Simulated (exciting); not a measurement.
# Core excitons at the K L₂,₃ edge of KCdF3

Aim: the K L₂,₃ absorption edge of KCdF3 with the electron–hole interaction treated explicitly, and what each term of the kernel does.

Method: X-ray absorption, core-level Bethe-Salpeter equation, exchange and statically screened direct term, Tamm-Dancoff, all-electron LAPW+lo LDA, spinor conduction states, in exciting sodium.

### Step 1. Set-up

The structure is cubic, space group Pm-3m (No. 221). The conventional cell has a = 4.382 Å, b = 4.382 Å, c = 4.382 Å, α = 90.00°, β = 90.00°, γ = 90.00°. Nearest to Cd lie 6 F at 2.19 Å. K has 12 F at 3.10 Å nearest. Nearest to F lie 2 Cd at 2.19 Å and 4 K at 3.10 Å. Farther neighbours and most contacts between anions are not listed.

As a file:

```cif
data_structure
_symmetry_space_group_name_H-M 'Pm-3m'
_symmetry_Int_Tables_number 221
_cell_length_a 4.3821
_cell_length_b 4.3821
_cell_length_c 4.3821
_cell_angle_alpha 90.000
_cell_angle_beta 90.000
_cell_angle_gamma 90.000
_cell_volume 84.15
loop_
_atom_site_label
_atom_site_type_symbol
_atom_site_symmetry_multiplicity
_atom_site_Wyckoff_symbol
_atom_site_fract_x
_atom_site_fract_y
_atom_site_fract_z
_atom_site_occupancy
Cd1 Cd 1 b 0.50000 0.50000 0.50000 1
K1 K 1 a 0.00000 0.00000 0.00000 1
F1 F 3 c 0.50000 0.50000 0.00000 1
```

Differences between curves are given as r.m.s. difference over r.m.s. height.

### Step 2. Ground state

The species files are the program's own, with muffin-tin radii set in the input.

Input file input.xml:

```
<input>
  <title>KCdF3</title>
  <structure speciespath="." autormt="false" epslat="1.0e-5">
    <crystal>
      <basevect>8.2809481000 0.0000000000 0.0000000000</basevect>
      <basevect>0.0000000000 8.2809481000 0.0000000000</basevect>
      <basevect>0.0000000000 0.0000000000 8.2809481000</basevect>
    </crystal>
    <species speciesfile="Cd.xml" rmt="2.240">
      <atom coord="0.5000000000 0.5000000000 0.5000000000"/>
    </species>
    <species speciesfile="K.xml" rmt="2.464">
      <atom coord="0.0000000000 0.0000000000 0.0000000000"/>
    </species>
    <species speciesfile="F.xml" rmt="1.776">
      <atom coord="0.5000000000 0.5000000000 0.0000000000"/>
      <atom coord="0.5000000000 0.0000000000 0.5000000000"/>
      <atom coord="0.0000000000 0.5000000000 0.5000000000"/>
    </species>
  </structure>
  <groundstate do="fromscratch" xctype="LDA_PW" ngridk="2 2 2" rgkmax="7" gmaxvr="14" nempty="8" swidth="0.001" maxscl="100" epsengy="1e-5">
    <spin spinorb="true"/>
  </groundstate>
</input>
```

Launch:

```sh
OMP_NUM_THREADS=1 mpirun -n 4 exciting
```

Numbers of over 12 decimals in the logs are rounded to 6 here.

The log of the run:

```text
EXCITING SODIUM started
********************************************************************************
* Ground-state run starting from atomic densities                              *
********************************************************************************
+ Starting initialization                                                      +
[... lattice and species ...]
 Spin treatment                             :    spin-polarised
 Spin-orbit coupling is included
[...]
+ Self-consistent loop stopped                                                 +
 STATE.OUT is written
********************************************************************************
* Groundstate module stopped                                                   *
********************************************************************************
 Total time spent (seconds)                 :        83.25
- CAUTION! Warnings have been written in file WARNING.OUT !                    -
| EXCITING SODIUM stopped                                                      =
[key lines of the parts left out:]
Total energy                               :     -6489.87981748
Fermi energy                               :        -0.00239494
```

Wall time 84 s (4 MPI ranks of Arm Neoverse V1, shared host).

The warnings file holds hints only, no warning.

The mesh shows a gap of 2.81 eV. Core levels (Dirac, from the valence top):

| atom | level | energy (eV) |
| --- | --- | --- |
| K | 1s1/2 | -3503.2 |
| K | 2s1/2 | -344.3 |
| K | 2p1/2 | -274.0 |
| K | 2p3/2 | -271.1 |

### Step 3. A richer basis for the empty states

Each species file gets more local orbitals, built from u and its energy derivative at 0.15 Ha and u at 0.9 Ha.

input.xml is that of step 2.

Input file SPECIES.xml, added lines:

```
<lo l="L">  <!-- L = 0, 1, 2 -->
  <wf matchingOrder="0" trialEnergy="0.1500" searchE="false"/>
  <wf matchingOrder="1" trialEnergy="0.1500" searchE="false"/>
  <wf matchingOrder="0" trialEnergy="0.9000" searchE="false"/>
</lo>
```

Launch:

```sh
OMP_NUM_THREADS=1 mpirun -n 4 exciting
```

The log of the run:

```text
EXCITING SODIUM started
********************************************************************************
* Ground-state run starting from atomic densities                              *
********************************************************************************
+ Starting initialization                                                      +
[... lattice and species ...]
 Spin treatment                             :    spin-polarised
 Spin-orbit coupling is included
[...]
+ Self-consistent loop stopped                                                 +
 STATE.OUT is written
********************************************************************************
* Groundstate module stopped                                                   *
********************************************************************************
 Total time spent (seconds)                 :       110.75
- CAUTION! Warnings have been written in file WARNING.OUT !                    -
| EXCITING SODIUM stopped                                                      =
[key lines of the parts left out:]
Total energy                               :     -6489.88100948
Fermi energy                               :        -0.00136600
```

Wall time 1.9 min (4 MPI ranks).

Against the first ground state the total energy moves by -6 meV an atom and the gap by -0.02 eV.

### Step 4. Screening, kernels and BSE for K atom 2

The absorber has 12 F at 3.10 Å (cuboctahedral, site symmetry m-3m).

input.xml: that of step 3 with these lines changed.

```diff
@@ -20,5 +20,21 @@
   </structure>
-  <groundstate do="fromscratch" xctype="LDA_PW" ngridk="2 2 2" rgkmax="7" gmaxvr="14" nempty="8" swidth="0.001" maxscl="100" epsengy="1e-5">
+  <groundstate do="skip" xctype="LDA_PW" ngridk="2 2 2" rgkmax="7" gmaxvr="14" nempty="8" swidth="0.001" maxscl="100" epsengy="1e-5">
     <spin spinorb="true"/>
   </groundstate>
+  <xs xstype="BSE" ngridk="2 2 2" ngridq="2 2 2" vkloff="0.097 0.273 0.493" rgkmax="7" nempty="19" gqmax="4.5" lmaxapwwf="5" lmaxemat="3" broad="0.00919" tevout="true">
+    <energywindow intv="9.624 10.686" points="346"/>
+    <screening screentype="full" nempty="62"/>
+    <BSE xas="true" xasspecies="2" xasatom="1" xasedge="L23" bsetype="singlet" nstlxas="1 30"/>
+    <qpointset>
+      <qpoint>0 0 0</qpoint>
+    </qpointset>
+    <plan>
+      <doonly task="xsgeneigvec"/>
+      <doonly task="writepmatxs"/>
+      <doonly task="scrgeneigvec"/>
+      <doonly task="scrwritepmat"/>
+      <doonly task="screen"/>
+      <doonly task="scrcoulint"/>
+    </plan>
+  </xs>
 </input>
```

Input file input.xml for the exchange start (cutoff and plan only):

```
  gqmax="3.6"
  <plan>
    <doonly task="exccoulint"/>
  </plan>
```

Input file input.xml for the last start (plan only):

```
  <plan>
    <doonly task="bse"/>
  </plan>
```

Launch:

```sh
OMP_NUM_THREADS=1 mpirun -n 4 exciting
OMP_NUM_THREADS=1 mpirun -n 4 exciting
OMP_NUM_THREADS=4 exciting
```

The log of the run:

```text
| EXCITING SODIUM started for task xsgeneigvec ( 301)                          =
One-shot GS runs for BSE calculations
One-shot GS runs for k+qmt/2 grids
Info(xsgeneigvec): Generating eigenvectors for Q-point      1
Info(xsgeneigvec): Generation of eigenvectors finished
| EXCITING SODIUM started for task writepmatxs ( 320)                          =
Info(writepmatxs): Momentum matrix elements finished
| EXCITING SODIUM started for task scrgeneigvec ( 401)                         =
One-shot GS runs for BSE calculations
One-shot GS runs for k+qmt/2 grids
[...]
Info(setup_bse_block): Setting up RR part of hamiltonian
Info(setup_bse_block): Singlet spin state
Info(bse): Diagonalizing RR Hamiltonian (TDA)
Info(bse): Invoking Lapack routine ZHEEVR
      1440 eigen solutions found in the interval:
         i1=       1 i2=    1440
Info(bse): Writing excition energies and oscillator strengths to text file.
Info(makespectrum_dist): Making spectrum using formula for coupling with time reversed AR basis.
Info(makespectrum_dist): Using formalism for vanishing momentum transfer.
Info(writederived): Writing quantities derived from the macroscopic dielectric function.
Info(bselauncher): Spectrum finished for iqmt=  1
Info(bselauncher): All done for BSE type singlet
```

Wall time 1.8 h (4 MPI ranks).

WARNINGS.OUT says: Warning(modbse): BSE calculation of spin-unpolarized systems is experimental.

Wall time by task: xsgeneigvec 8.7 s, writepmatxs 10 s, scrgeneigvec 7.3 s, scrwritepmat 3.5 s, screen 1.8 min, scrcoulint 53 s, exccoulint 1.8 h, bse 2.5 s.

The K L₂,₃ spectrum of K atom 2 (energy from the Kohn–Sham onset, core level to the lowest empty state found on the meshes used, 273.89 eV; the ground-state mesh sets it, and the shifted mesh has its lowest transition 1.23 eV above it; Im ε scaled to the maximum of the singlet run; cut below the end of the band set):

| E (eV) | Im ε |
| --- | --- |
| -2.75 | 0.01 |
| -2.50 | 0.02 |
| -2.25 | 0.02 |
| -2.00 | 0.03 |
| -1.75 | 0.04 |
| -1.50 | 0.06 |
| -1.25 | 0.09 |
| -1.00 | 0.18 |
| -0.75 | 0.31 |
| -0.50 | 0.58 |
| -0.25 | 0.98 |
| 0.00 | 0.58 |
| 0.25 | 0.24 |
| 0.50 | 0.14 |
| 0.75 | 0.10 |
| 1.00 | 0.09 |
| 1.25 | 0.08 |
| 1.50 | 0.09 |
| 1.75 | 0.14 |
| 2.00 | 0.24 |
| 2.25 | 0.43 |
| 2.50 | 0.66 |
| 2.75 | 0.39 |
| 3.00 | 0.17 |
| 3.25 | 0.11 |
| 3.50 | 0.08 |
| 3.75 | 0.07 |
| 4.00 | 0.06 |
| 4.25 | 0.05 |
| 4.50 | 0.05 |
| 4.75 | 0.05 |
| 5.00 | 0.05 |
| 5.25 | 0.05 |
| 5.50 | 0.04 |
| 5.75 | 0.04 |
| 6.00 | 0.04 |
| 6.25 | 0.03 |
| 6.50 | 0.03 |
| 6.75 | 0.03 |
| 7.00 | 0.03 |
| 7.25 | 0.03 |
| 7.50 | 0.03 |
| 7.75 | 0.04 |
| 8.00 | 0.05 |
| 8.25 | 0.05 |
| 8.50 | 0.04 |
| 8.75 | 0.03 |
| 9.00 | 0.04 |
| 9.25 | 0.03 |
| 9.50 | 0.03 |
| 9.75 | 0.03 |
| 10.00 | 0.03 |
| 10.25 | 0.03 |
| 10.50 | 0.03 |
| 10.75 | 0.03 |
| 11.00 | 0.04 |
| 11.25 | 0.03 |
| 11.50 | 0.03 |
| 11.75 | 0.04 |
| 12.00 | 0.05 |
| 12.25 | 0.03 |
| 12.50 | 0.04 |
| 12.75 | 0.04 |
| 13.00 | 0.04 |
| 13.25 | 0.03 |
| 13.50 | 0.02 |
| 13.75 | 0.01 |
| 14.00 | 0.01 |

Maxima (height): -0.2 eV (1.00) and 2.5 eV (0.66).

The Hamiltonian has 1440 rows. The lowest groups of eigenvalues and the brightest ones, on the scale above (the program counts from the shifted mesh's onset, 1.23 eV higher). Core spinors bring spin-forbidden partners, so dark means forbidden by spin or by symmetry, and the shifted mesh splits states that symmetry would keep together:

| energy (eV) | states within 10 meV | relative strength |
| --- | --- | --- |
| -0.972 | 1 | dark |
| -0.939 | 1 | 0.011 |
| -0.926 | 2 | 0.024 |
| -0.898 | 2 | 0.0013 |
| -0.882 | 3 | 0.0022 |
| -0.864 | 3 | 0.083 |
| -0.237 | 1 | 1.00 |
| -0.196 | 1 | 0.74 |
| -0.185 | 1 | 0.78 |
| 2.447 | 1 | 0.47 |
| 2.474 | 1 | 0.39 |
| 2.514 | 1 | 0.68 |
| 2.617 | 2 | 0.48 |

### Step 5. Independent particles

input.xml: that of step 4 with these lines changed.

```diff
@@ -26,3 +26,3 @@
     <screening screentype="full" nempty="62"/>
-    <BSE xas="true" xasspecies="2" xasatom="1" xasedge="L23" bsetype="singlet" nstlxas="1 30"/>
+    <BSE xas="true" xasspecies="2" xasatom="1" xasedge="L23" bsetype="IP" nstlxas="1 30"/>
     <qpointset>
@@ -31,8 +31,3 @@
     <plan>
-      <doonly task="xsgeneigvec"/>
-      <doonly task="writepmatxs"/>
-      <doonly task="scrgeneigvec"/>
-      <doonly task="scrwritepmat"/>
-      <doonly task="screen"/>
-      <doonly task="scrcoulint"/>
+      <doonly task="bse"/>
     </plan>
```

Launch:

```sh
OMP_NUM_THREADS=4 exciting
```

The log of the run:

```text
| EXCITING SODIUM started for task bse ( 445)                                  =
Info(bselauncher): Init time:    0.839246
Info(bselauncher): Setting up and diagonalizing BSE Hamiltonian.
Info(bselauncher): Using momentum transfer vectors from list :   1 to  1
Info(bselauncher): Distributing qmt-points over   1 processes.
Info(bselauncher): BSE type: IP
Info(bselauncher): Momentum transfer list index: iqmt=  1
Info(bselauncher): Momentum transfer: vqmtl=   0.000   0.000   0.000
Info(bse): Inspecting occupations...
Info(setranges_modxs): Number of non-reduced k-points:        8
[...]
highest unoccupied state:  78
  Opening gap with a scissor of:      0.000/H      0.000/eV
Info(select_transitions): Number of participating transitions:    1440
Info(bse): Selecting transitions...
Info(bse):bsegap (eV):   275.118472
Info(bse): IP requested, nothing much to do
Info(bse): Writing excition energies and oscillator strengths to text file.
Info(makespectrum_dist): Making spectrum using formula for coupling with time reversed AR basis.
Info(makespectrum_dist): Using formalism for vanishing momentum transfer.
Info(writederived): Writing quantities derived from the macroscopic dielectric function.
Info(bselauncher): Spectrum finished for iqmt=  1
Info(bselauncher): All done for BSE type IP
```

It took 1.5 s on 4 threads.

Maxima (height): 6.5 eV (0.16), 7.4 eV (0.39), 8.5 eV (0.26), 10.1 eV (0.29) and 11.3 eV (0.18); 1 lower ones aren't listed. The spectrum differs from the singlet run by 113 % r.m.s. Moving the earlier curve by +7.6 eV leaves 56 %. The highest maximum lies at 7.4 eV (0.39), against -0.2 eV (1.00).

### Step 6. Exchange alone

input.xml: that of step 5 with these lines changed.

```diff
@@ -26,3 +26,3 @@
     <screening screentype="full" nempty="62"/>
-    <BSE xas="true" xasspecies="2" xasatom="1" xasedge="L23" bsetype="IP" nstlxas="1 30"/>
+    <BSE xas="true" xasspecies="2" xasatom="1" xasedge="L23" bsetype="RPA" nstlxas="1 30"/>
     <qpointset>
```

Launch:

```sh
OMP_NUM_THREADS=4 exciting
```

The log of the run:

```text
| EXCITING SODIUM started for task bse ( 445)                                  =
Info(bselauncher): Init time:    0.839680
Info(bselauncher): Setting up and diagonalizing BSE Hamiltonian.
Info(bselauncher): Using momentum transfer vectors from list :   1 to  1
Info(bselauncher): Distributing qmt-points over   1 processes.
Info(bselauncher): BSE type: RPA
Info(bselauncher): Momentum transfer list index: iqmt=  1
Info(bselauncher): Momentum transfer: vqmtl=   0.000   0.000   0.000
Info(bse): Inspecting occupations...
Info(setranges_modxs): Number of non-reduced k-points:        8
[...]
Info(setup_bse_block): Setting up RR part of hamiltonian
Info(setup_bse_block): Using RPA approximation
Info(bse): Diagonalizing RR Hamiltonian (TDA)
Info(bse): Invoking Lapack routine ZHEEVR
      1440 eigen solutions found in the interval:
         i1=       1 i2=    1440
Info(bse): Writing excition energies and oscillator strengths to text file.
Info(makespectrum_dist): Making spectrum using formula for coupling with time reversed AR basis.
Info(makespectrum_dist): Using formalism for vanishing momentum transfer.
Info(writederived): Writing quantities derived from the macroscopic dielectric function.
Info(bselauncher): Spectrum finished for iqmt=  1
Info(bselauncher): All done for BSE type RPA
```

Wall time 4.5 s (4 threads).

Maxima (height): 7.5 eV (0.27), 8.8 eV (0.22), 10.3 eV (0.29), 11.4 eV (0.24) and 13.1 eV (0.16); 2 lower ones aren't listed. Against the independent-particle run the r.m.s. difference is 29 %. The highest maximum lies at 10.3 eV (0.29), against 7.4 eV (0.39).

### Step 7. Direct term alone

input.xml: that of step 6 with these lines changed.

```diff
@@ -26,3 +26,3 @@
     <screening screentype="full" nempty="62"/>
-    <BSE xas="true" xasspecies="2" xasatom="1" xasedge="L23" bsetype="RPA" nstlxas="1 30"/>
+    <BSE xas="true" xasspecies="2" xasatom="1" xasedge="L23" bsetype="triplet" nstlxas="1 30"/>
     <qpointset>
```

Launch:

```sh
OMP_NUM_THREADS=4 exciting
```

The log of the run:

```text
| EXCITING SODIUM started for task bse ( 445)                                  =
Info(bselauncher): Init time:    0.841528
Info(bselauncher): Setting up and diagonalizing BSE Hamiltonian.
Info(bselauncher): Using momentum transfer vectors from list :   1 to  1
Info(bselauncher): Distributing qmt-points over   1 processes.
Info(bselauncher): BSE type: triplet
Info(bselauncher): Momentum transfer list index: iqmt=  1
Info(bselauncher): Momentum transfer: vqmtl=   0.000   0.000   0.000
Info(bse): Inspecting occupations...
[...]
Info(setup_bse_block): Setting up RR part of hamiltonian
Info(setup_bse_block): Triplet spin state
Info(bse): Diagonalizing RR Hamiltonian (TDA)
Info(bse): Invoking Lapack routine ZHEEVR
      1440 eigen solutions found in the interval:
         i1=       1 i2=    1440
Info(bse): Writing excition energies and oscillator strengths to text file.
Info(makespectrum_dist): Making spectrum using formula for coupling with time reversed AR basis.
Info(makespectrum_dist): Using formalism for vanishing momentum transfer.
Info(writederived): Writing quantities derived from the macroscopic dielectric function.
Info(bselauncher): Spectrum finished for iqmt=  1
Info(bselauncher): All done for BSE type triplet
```

Wall time 4.5 s (4 threads).

Maxima (height): -0.8 eV (1.08) and 2.2 eV (0.46). Against the singlet run the r.m.s. difference is 86 %. Moving the earlier curve by -0.5 eV leaves 33 %. The highest maximum lies at -0.8 eV (1.08), against -0.2 eV (1.00).

(Part 1 of 2 ends here.)

[Banner, clock and machine lines of the logs are left out without a mark of their own.]

[Logs are printed without paths, hosts, clocks, repeated set-up lines and the standing remarks that a program may print on its own settings, such as how far it seeks lower states.]

[Hosts, paths, dates, database ids (printed as entryN), source tags and the programs' standing remarks are cut or masked in the printed files.]
